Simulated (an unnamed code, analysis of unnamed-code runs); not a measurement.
# Preparing SrClF (P4/nmm) as a host crystal

Aim: the runs on the perfect crystal SrClF (P4/nmm) that a defect calculation needs first.

Main program and level: unnamed code; plane-wave PAW DFT, LDA; single point of the host's primitive cell on a dense mesh, in the first sound run; inputs show where later runs differ.

### Step 1. The structure

The structure is tetragonal, space group P4/nmm (No. 129). The conventional cell has a = 4.018 Å, b = 4.018 Å, c = 6.798 Å, α = 90.00°, β = 90.00°, γ = 90.00°. Nearest to Sr lie 4 F at 2.43 Å and 6 Cl at 3.00 to 3.79 Å. Nearest to Cl lie 6 Sr at 3.00 to 3.79 Å. Nearest to F lie 4 Sr at 2.43 Å. Farther neighbours and most contacts between anions are not listed.

### Step 2. Primitive cell on a dense mesh

A dense mesh gives the host's converged energy, against which the supercell's sampling is tested.

Input file dense/input.yaml:

```yaml
crystal:
  lattice:
    - [4.0181288922, 0.0, 0.0]
    - [0.0, 4.0181288922, 0.0]
    - [0.0, 0.0, 6.7982137838]
  atoms:
    - { symbol: Sr, position: [0.0, 0.5, 0.7980587534] }
    - { symbol: Sr, position: [0.5, 0.0, 0.2019412466] }
    - { symbol: Cl, position: [0.5, 0.0, 0.643895258] }
    - { symbol: Cl, position: [0.0, 0.5, 0.356104742] }
    - { symbol: F, position: [0.5, 0.5, 0.0] }
    - { symbol: F, position: [0.0, 0.0, 0.0] }
basis:
  ecutwfc: 420
  xc_grid: 2
hamiltonian:
  xc: lda
kpoints:
  mp_grid: { grid: [7, 7, 4] }
scf:
  occupations: { method: fermi_dirac, width: 0.01 }
  max_iter: 80
```

Run with:

```sh
dft run input.yaml --threads 4 --pin off --max-ram 7536MiB --backend cpu --events-out ev --progress --plain --runs-dir out
```

Numbers of over 12 decimals in the logs are rounded to 6 here.

What it wrote:

```text
Engine: dft, x86_64-unknown-linux-gnu
Pseudopotentials: kind: paw
Pseudopotential: Sr, paw, valence charge 10, recommended cutoff 420 eV (normal), Sr.paw
Pseudopotential: Cl, paw, valence charge 7, recommended cutoff 420 eV (normal), Cl.paw
Pseudopotential: F, paw, valence charge 7, recommended cutoff 420 eV (normal), F.paw
Functional definition: SPW92
  exchange = slater_x
  correlation = pw_c
Crystal: 6 atoms, lattice volume = 109.760 Å³
Basis set: ecut = 420 eV, 2143 PW (Γ), exchange–correlation on 54×54×96 points (8 copies of the dense FFT grid, shifted against one another)
Bands: 30, of which v1, the nominal top of the filled ones, is band 24 counted from 1 (23 counted from 0)
Symmetry: 16 space group operations
Space group: P4/nmm (ITA 129), of the structure as read, at distance tolerance 4.8e-5 Å
k-points: 30 of 196
Non-local potential: Sr, projectors of the file, l = 0: 3, l = 1: 2, l = 2: 2
Non-local potential: Cl, projectors of the file, l = 0: 2, l = 1: 2, l = 2: 2
Non-local potential: F, projectors of the file, l = 0: 2, l = 1: 2, l = 2: 1
PAW form: soft (Blöchl's): semilocal exchange-correlation on the pseudo side does not see the compensation charge
PAW frozen core: Sr, regenerated for the run's functional, and the local potential with it (the file was generated under x = pbe(κ = 0.804, μ = 0.219515), c = pbe(β = 0.066725))
PAW frozen core: Cl, regenerated for the run's functional, and the local potential with it (the file was generated under x = pbe(κ = 0.804, μ = 0.219515), c = pbe(β = 0.066725))
PAW frozen core: F, regenerated for the run's functional, and the local potential with it (the file was generated under x = pbe(κ = 0.804, μ = 0.219515), c = pbe(β = 0.066725))
PAW one-centre angular grid: Sr, 110 points (default); XC on 64 Gauss nodes
PAW one-centre angular grid: Cl, 110 points (default); XC on 64 Gauss nodes
PAW one-centre angular grid: F, 110 points (default); XC on 64 Gauss nodes
Initial density: superposition of atomic densities (neutral atoms: chi_scale 0, normalization atom), corrected by the library's trained network
Initial wavefunctions: pseudopotential atomic-orbital guess
Functional: x = slater, c = lda
SCF iter   1: F=—  HF=-10578.861037 eV  |F-HF|=—  |Δ(HF+E_count)|=         —  Δρ=1.31e-2  dr2=1.42e-1  ethr=1.77e-3  ⟨swp⟩=9.6  Hψ=5480  notcnv=0
preconditioner: auto → Resta (q_TF=auto, 2.377 Å⁻¹)  ε∞=3.3  [insulator: Δε(μ)=5.391 eV  Ē_g=15.559 eV  σ=0.010 eV  W_gap=1.00  n_scr=20 (ndim 8)  ℏωp=23.5 eV  f_vac=0.000  D(μ)=0.00/eV (n_scr^D=0)  ε∞_Penn≈3.3]
SCF iter   2: F=—  HF=-10578.823210 eV  |F-HF|=—  |Δ(HF+E_count)|=   3.78e-2  Δρ=4.47e-3  dr2=1.21e-2  ethr=2.95e-4  ⟨swp⟩=2.5  Hψ=1962  notcnv=0  defer=40
SCF iter   3: F=—  HF=-10578.820518 eV  |F-HF|=—  |Δ(HF+E_count)|=   2.69e-3  Δρ=1.99e-3  dr2=3.09e-3  ethr=2.52e-5  ⟨swp⟩=3.0  Hψ=1443  notcnv=0  defer=13
automatic band count: iteration 3 solves 29 bands in place of 30: the levels show a gap, and the empty bands left out lie too high to hold charge; the band table lists the bands solved (type scf.n_extra_bands for more)
SCF iter   4: F=—  HF=-10578.819810 eV  |F-HF|=—  |Δ(HF+E_count)|=   7.08e-4  Δρ=3.50e-4  dr2=7.36e-5  ethr=6.43e-6  ⟨swp⟩=3.0  Hψ=1457  notcnv=0  defer=13
SCF iter   5: F=—  HF=-10578.819814 eV  |F-HF|=—  |Δ(HF+E_count)|=   3.47e-6  Δρ=5.51e-5  dr2=2.02e-6  ethr=1.53e-7  ⟨swp⟩=2.9  Hψ=1654  notcnv=0  defer=13
SCF iter   6: F=—  HF=-10578.819815 eV  |F-HF|=—  |Δ(HF+E_count)|=   1.03e-6  Δρ=1.54e-5  dr2=2.28e-7  ethr=4.21e-9  ⟨swp⟩=2.0  Hψ=1526  notcnv=0  defer=13
SCF iter   7: F=-10578.819815 eV  HF=-10578.819815 eV  |F-HF|=1.06e-10  |Δ(HF+E_count)|=   6.04e-8  Δρ=2.33e-6  dr2=5.48e-9  ethr=2.29e-10  ⟨swp⟩=3.0  Hψ=2042  notcnv=0
SCF 1 converged in 7 iterations: F = -10578.819815 eV  dr2 = 5.48e-9
  greatest PAW one-centre occupation: 0.987 electrons in one spin orbital (limit 2), on the Sr atom at site 1 (counted from 0), in its partial waves of l = 0
SCF converged after 7 iterations
Free energy (F): -10578.819815 eV
Harris-Foulkes:  -10578.819815 eV  (|F-HF|=1.06e-10)
Internal energy: -10578.819815 eV  (E = F + TS)
E sigma→0 (E₀):  -10578.819815 eV
Fermi energy:    7.907204 eV
--- Per-component energies (eV) ---
  E_band       = -217.681674
  E_kinetic    = 1230.202533
  E_local      = -2982.673633  (includes V_loc(G=0)·N_el)
  E_nonlocal   = 624.554823
  E_hartree    = 951.078745
  E_xc         = -715.343043
  E_vxc        = -774.167653  (∫ρ·V_xc dr)
  E_paw        = -6820.108708  (= ΣΔE_a)
  E_vpaw       = -217.758172  (= ΣTr[D̂ρ^β])
  E_aug_tail   = 0.004270  (compensation charges beyond the density's cutoff)
  E_ewald      = -2867.730559
  E_core_change = 1.195758  (= ΣΔE_core)
  E_smearing   = -0.000000  (= −TS)
  E_closure    = -0.000000  (closes the sum)
  Σ components = -10578.819815   (vs F -10578.819815, Δ=0.00e0)
```

The job ended after 1.8 s (4 threads of AMD EPYC 9R14 (Zen 4), shared host; peak memory 0.47 GiB; 3.7 s of CPU time).

The column dr2 measures how far the density is from self-consistency, as an energy; F and HF (Harris–Foulkes) agree once it is small.

### Step 3. Self-consistent run

This step: plane-wave PAW DFT, LDA; single point of the defect-free supercell, a test of its k-points (unnamed code).

System of this step: SrClF (P4/nmm). It takes space group P4/nmm (No. 129, tetragonal). Conventional cell: a = 4.018 Å, b = 4.018 Å, c = 6.798 Å, α = 90.00°, β = 90.00°, γ = 90.00°. Nearest to Sr lie 4 F at 2.43 Å and 6 Cl at 3.00 to 3.79 Å. Nearest to Cl lie 6 Sr at 3.00 to 3.79 Å. Nearest to F lie 4 Sr at 2.43 Å. Farther neighbours and most contacts between anions are not listed.

Input file pristine.sampling/input.yaml:

```yaml
crystal:
  lattice:
    - [-4.0181288922, 4.0181288922, 6.7982137838]
    - [4.0181288922, -4.0181288922, 6.7982137838]
    - [4.0181288922, 4.0181288922, -6.7982137838]
  atoms:
    - { symbol: Sr, position: [0.1490293767, 0.3990293767, 0.75] }
    - { symbol: Sr, position: [0.1490293767, 0.8990293767, 0.25] }
    - { symbol: Sr, position: [0.6490293767, 0.3990293767, 0.25] }
    - { symbol: Sr, position: [0.6490293767, 0.8990293767, 0.75] }
    - { symbol: Sr, position: [0.1009706233, 0.3509706233, 0.25] }
    - { symbol: Sr, position: [0.1009706233, 0.8509706233, 0.75] }
    - { symbol: Sr, position: [0.6009706233, 0.3509706233, 0.75] }
    - { symbol: Sr, position: [0.6009706233, 0.8509706233, 0.25] }
    - { symbol: Cl, position: [0.321947629, 0.071947629, 0.75] }
    - { symbol: Cl, position: [0.321947629, 0.571947629, 0.25] }
    - { symbol: Cl, position: [0.821947629, 0.071947629, 0.25] }
    - { symbol: Cl, position: [0.821947629, 0.571947629, 0.75] }
    - { symbol: Cl, position: [0.428052371, 0.178052371, 0.25] }
    - { symbol: Cl, position: [0.428052371, 0.678052371, 0.75] }
    - { symbol: Cl, position: [0.928052371, 0.178052371, 0.75] }
    - { symbol: Cl, position: [0.928052371, 0.678052371, 0.25] }
    - { symbol: F, position: [0.25, 0.25, 0.5] }
    - { symbol: F, position: [0.25, 0.75, 0.0] }
    - { symbol: F, position: [0.75, 0.25, 0.0] }
    - { symbol: F, position: [0.75, 0.75, 0.5] }
    - { symbol: F, position: [0.0, 0.0, 0.0] }
    - { symbol: F, position: [0.0, 0.5, 0.5] }
    - { symbol: F, position: [0.5, 0.0, 0.5] }
    - { symbol: F, position: [0.5, 0.5, 0.0] }
basis:
  ecutwfc: 420
  xc_grid: 2
hamiltonian:
  xc: lda
kpoints:
  mp_grid: { grid: [1, 1, 1] }
scf:
  occupations: { method: fermi_dirac, width: 0.01 }
  max_iter: 80
```

What it wrote:

```text
[...]
Crystal: 24 atoms, lattice volume = 439.038 Å³
Basis set: ecut = 420 eV, 8603 PW (Γ), exchange–correlation on 120×120×120 points (8 copies of the dense FFT grid, shifted against one another)
Bands: 120, of which v1, the nominal top of the filled ones, is band 96 counted from 1 (95 counted from 0)
Symmetry: 64 space group operations
[...]
k-points: 1
[...]
SCF iter   1: F=—  HF=-42314.819395 eV  |F-HF|=—  |Δ(HF+E_count)|=         —  Δρ=1.25e-2  dr2=4.91e-1  ethr=1.77e-3  ⟨swp⟩=13.0  Hψ=798  notcnv=0  defer=3
[...]
SCF iter   7: F=-42314.683749 eV  HF=-42314.683749 eV  |F-HF|=1.69e-8  |Δ(HF+E_count)|=   3.94e-7  Δρ=2.84e-6  dr2=3.43e-8  ethr=2.29e-10  ⟨swp⟩=3.0  Hψ=287  notcnv=0
SCF 1 converged in 7 iterations: F = -42314.683749 eV  dr2 = 3.43e-8
[...]
SCF converged after 7 iterations
Free energy (F): -42314.683749 eV
[...]
Internal energy: -42314.683749 eV  (E = F + TS)
E sigma→0 (E₀):  -42314.683749 eV
Fermi energy:    7.926092 eV
[...]
```

It took 0.88 s on 4 threads; peak memory 0.52 GiB; 2.7 s of CPU time.

This step gave:

- energy over dense mesh: 0.02481 eV/atom

### Step 4. Defect free supercell relaxed from its symmetric sites

This cell, the one that will hold the defects, is built from the relaxed host. Its coarser k-points can move the atoms a little, so it is relaxed from the symmetric sites, as the reference for the test of stability.

This step: plane-wave PAW DFT, LDA; relaxation of the defect-free supercell from its symmetric sites (unnamed code).

pristine.symmetric/input.yaml, as its differences from pristine.sampling/input.yaml of step 3:

```diff
@@ -40 +40,12 @@
   max_iter: 80
+output:
+  forces: true
+relax:
+  f_tol: 0.01
+  max_steps: 60
+  escape_saddle: false
+checkpoint:
+  write: "../pristine.symmetric.run"
+  compress: false
+  write_wavefunctions: false
+  write_every: 100000
```

What it wrote:

```text
[... repeated set-up lines and file paths are left out, and long positions are rounded to six places ...]
[...]
Crystal: 24 atoms, lattice volume = 439.038 Å³
Basis set: ecut = 420 eV, 8603 PW (Γ), exchange–correlation on 120×120×120 points (8 copies of the dense FFT grid, shifted against one another)
Bands: 120, of which v1, the nominal top of the filled ones, is band 96 counted from 1 (95 counted from 0)
Symmetry: 64 space group operations
[...]
k-points: 1
[...]
SCF iter   1: F=—  HF=-42314.819398 eV  |F-HF|=—  |Δ(HF+E_count)|=         —  Δρ=1.25e-2  dr2=4.91e-1  ethr=1.77e-3  ⟨swp⟩=13.0  Hψ=798  notcnv=0  defer=3
[...]
SCF iter   6: F=-42314.683748 eV  HF=-42314.683749 eV  |F-HF|=4.98e-7  |Δ(HF+E_count)|=   1.76e-5  Δρ=1.83e-5  dr2=1.37e-6  ethr=1.30e-9  ⟨swp⟩=4.0  Hψ=506  notcnv=0
SCF 1 converged in 6 iterations: F = -42314.683748 eV  dr2 = 1.37e-6
[...]
relax step   1: F+E_penalty+E_count = -42314.68374832 eV  Δ(F+E_penalty+E_count) = +0.000e0 eV  max|allowed force component| = 1.906e-2 eV/Å  Δτ_max = 0.0000 Å  (6 SCF iters, dr2 threshold 2.50e-6 eV, accepted)
[...]
iter 1 solved again at ethr=4.17e-7 eV; its pass at ethr=3.10e-3 eV (dr2=8.00e-4 eV) is discarded
[...]
SCF iter   5: F=-42314.684186 eV  HF=-42314.684186 eV  |F-HF|=8.73e-11  |Δ(HF+E_count)|=   3.32e-7  Δρ=3.65e-6  dr2=4.28e-8  ethr=5.21e-11  ⟨swp⟩=4.0  Hψ=483  notcnv=0
SCF 2 converged in 5 iterations: F = -42314.684186 eV  dr2 = 4.28e-8
relax step   2: F+E_penalty+E_count = -42314.68418577 eV  Δ(F+E_penalty+E_count) = -4.375e-4 eV  max|allowed force component| = 7.031e-3 eV/Å  Δτ_max = 0.0061 Å  (5 SCF iters, accepted)
SCF converged after 5 iterations
Free energy (F): -42314.684186 eV
[...]
Internal energy: -42314.684186 eV  (E = F + TS)
E sigma→0 (E₀):  -42314.684186 eV
Fermi energy:    7.923899 eV
[...]
--- Forces (eV/Å), atoms counted from 1 ---
  atom   1  Sr    -0.00000000     0.00000000     0.00607742
  atom   2  Sr    -0.00000000     0.00000000     0.00607742
  atom   3  Sr    -0.00000000     0.00000000     0.00607742
  atom   4  Sr    -0.00000000     0.00000000     0.00607742
  atom   5  Sr    -0.00000000     0.00000000    -0.00607742
  atom   6  Sr    -0.00000000     0.00000000    -0.00607742
  atom   7  Sr    -0.00000000     0.00000000    -0.00607742
  atom   8  Sr    -0.00000000    -0.00000000    -0.00607742
  atom   9  Cl     0.00000000    -0.00000000     0.00703118
  atom  10  Cl     0.00000000     0.00000000     0.00703118
  atom  11  Cl     0.00000000     0.00000000     0.00703118
  atom  12  Cl     0.00000000    -0.00000000     0.00703118
  atom  13  Cl     0.00000000    -0.00000000    -0.00703118
  atom  14  Cl     0.00000000    -0.00000000    -0.00703118
  atom  15  Cl     0.00000000     0.00000000    -0.00703118
  atom  16  Cl     0.00000000    -0.00000000    -0.00703118
  atom  17  F     -0.00000000     0.00000000    -0.00000000
  atom  18  F     -0.00000000    -0.00000000     0.00000000
  atom  19  F      0.00000000    -0.00000000     0.00000000
  atom  20  F     -0.00000000    -0.00000000    -0.00000000
  atom  21  F      0.00000000    -0.00000000    -0.00000000
  atom  22  F     -0.00000000    -0.00000000     0.00000000
  atom  23  F      0.00000000    -0.00000000     0.00000000
  atom  24  F      0.00000000    -0.00000000    -0.00000000
  max |Σ_I F_I| component: 1.65e-17 eV/Å
--- Relaxed structure (2 steps of the walk, 2 accepted, 0 SCFs on fresh bases) ---
  F+E_penalty+E_count = -42314.68418577 eV   max|allowed force component| = 7.031e-3 eV/Å
  atoms:
    - { symbol: Sr, position: [0.148826, 0.398826, 0.75] }
    - { symbol: Sr, position: [0.148826, 0.898826, 0.25] }
    - { symbol: Sr, position: [0.648826, 0.398826, 0.250000] }
    - { symbol: Sr, position: [0.648826, 0.898826, 0.75] }
    - { symbol: Sr, position: [0.101174, 0.351174, 0.25] }
    - { symbol: Sr, position: [0.101174, 0.851174, 0.75] }
    - { symbol: Sr, position: [0.601174, 0.351174, 0.75] }
    - { symbol: Sr, position: [0.601174, 0.851174, 0.25] }
    - { symbol: Cl, position: [0.321499, 0.071499, 0.75] }
    - { symbol: Cl, position: [0.321499, 0.571499, 0.25] }
    - { symbol: Cl, position: [0.821499, 0.071499, 0.25] }
    - { symbol: Cl, position: [0.821499, 0.571499, 0.75] }
    - { symbol: Cl, position: [0.428501, 0.178501, 0.25] }
    - { symbol: Cl, position: [0.428501, 0.678501, 0.75] }
    - { symbol: Cl, position: [0.928501, 0.178501, 0.75] }
    - { symbol: Cl, position: [0.928501, 0.678501, 0.25] }
    - { symbol: F, position: [0.25, 0.25, 0.5] }
    - { symbol: F, position: [0.25, 0.75, 0.0] }
    - { symbol: F, position: [0.75, 0.25, 0.0] }
    - { symbol: F, position: [0.750000, 0.750000, 0.5] }
    - { symbol: F, position: [0, 0, 0] }
    - { symbol: F, position: [0, 0.5, 0.5] }
    - { symbol: F, position: [0.5, 0, 0.5] }
    - { symbol: F, position: [0.5, 0.5, 0] }
```

It took 1.6 s on 4 threads; peak memory 0.56 GiB.

The steps of the relaxation:

| step | energy less that of the first step (eV) | largest force component (eV/Å) |
| --- | --- | --- |
| 1 | 0.0000 | 0.0191 |
| 2 | -0.0004 | 0.0070 |

The run keeps the 64 symmetry operations that it works with, so distortions that break them were not tested.

The relaxed structure:

```xyz
24
Lattice="-4.0181 4.0181 6.7982 4.0181 -4.0181 6.7982 4.0181 4.0181 -6.7982" Properties=species:S:1:pos:R:3 pbc="T T T"
Sr    4.0181    2.0091   -1.3756
Sr    4.0181   -2.0091    5.4226
Sr    0.0000    2.0091    5.4226
Sr    4.0181    2.0091    5.4226
Sr    2.0091    0.0000    1.3756
Sr    6.0272    0.0000    1.3756
Sr    2.0091    4.0181    1.3756
Sr    2.0091    0.0000    8.1738
Cl    2.0091    4.0181   -2.4270
Cl    2.0091    0.0000    4.3712
Cl   -2.0091    4.0181    4.3712
Cl    2.0091    4.0181    4.3712
Cl    0.0000    2.0091    2.4270
Cl    4.0181    2.0091    2.4270
Cl    0.0000    6.0272    2.4270
Cl    0.0000    2.0091    9.2252
F     2.0091    2.0091    0.0000
F     2.0091   -2.0091    6.7982
F    -2.0091    2.0091    6.7982
F     2.0091    2.0091    6.7982
F     0.0000    0.0000    0.0000
F     4.0181    0.0000    0.0000
F     0.0000    4.0181    0.0000
F     0.0000    0.0000    6.7982
```

First to last step the energy falls by 0.000 eV; the largest move, 0.006 Å, is that of Cl15 and 7 other atoms alike.

(Part 1 of 2 ends here.)

[Logs are printed without paths, hosts, clocks, repeated set-up lines and the standing remarks that a program may print on its own settings, such as how far it seeks lower states.]

[Hosts, paths, dates, database ids (printed as entryN), source tags and the programs' standing remarks are cut or masked in the printed files.]

[Runs of the host that timed out are not shown.]

[For some hosts the program warned that the k-mesh of the response run may be too coarse for force constants and the static dielectric constant; such warnings are not always shown.]
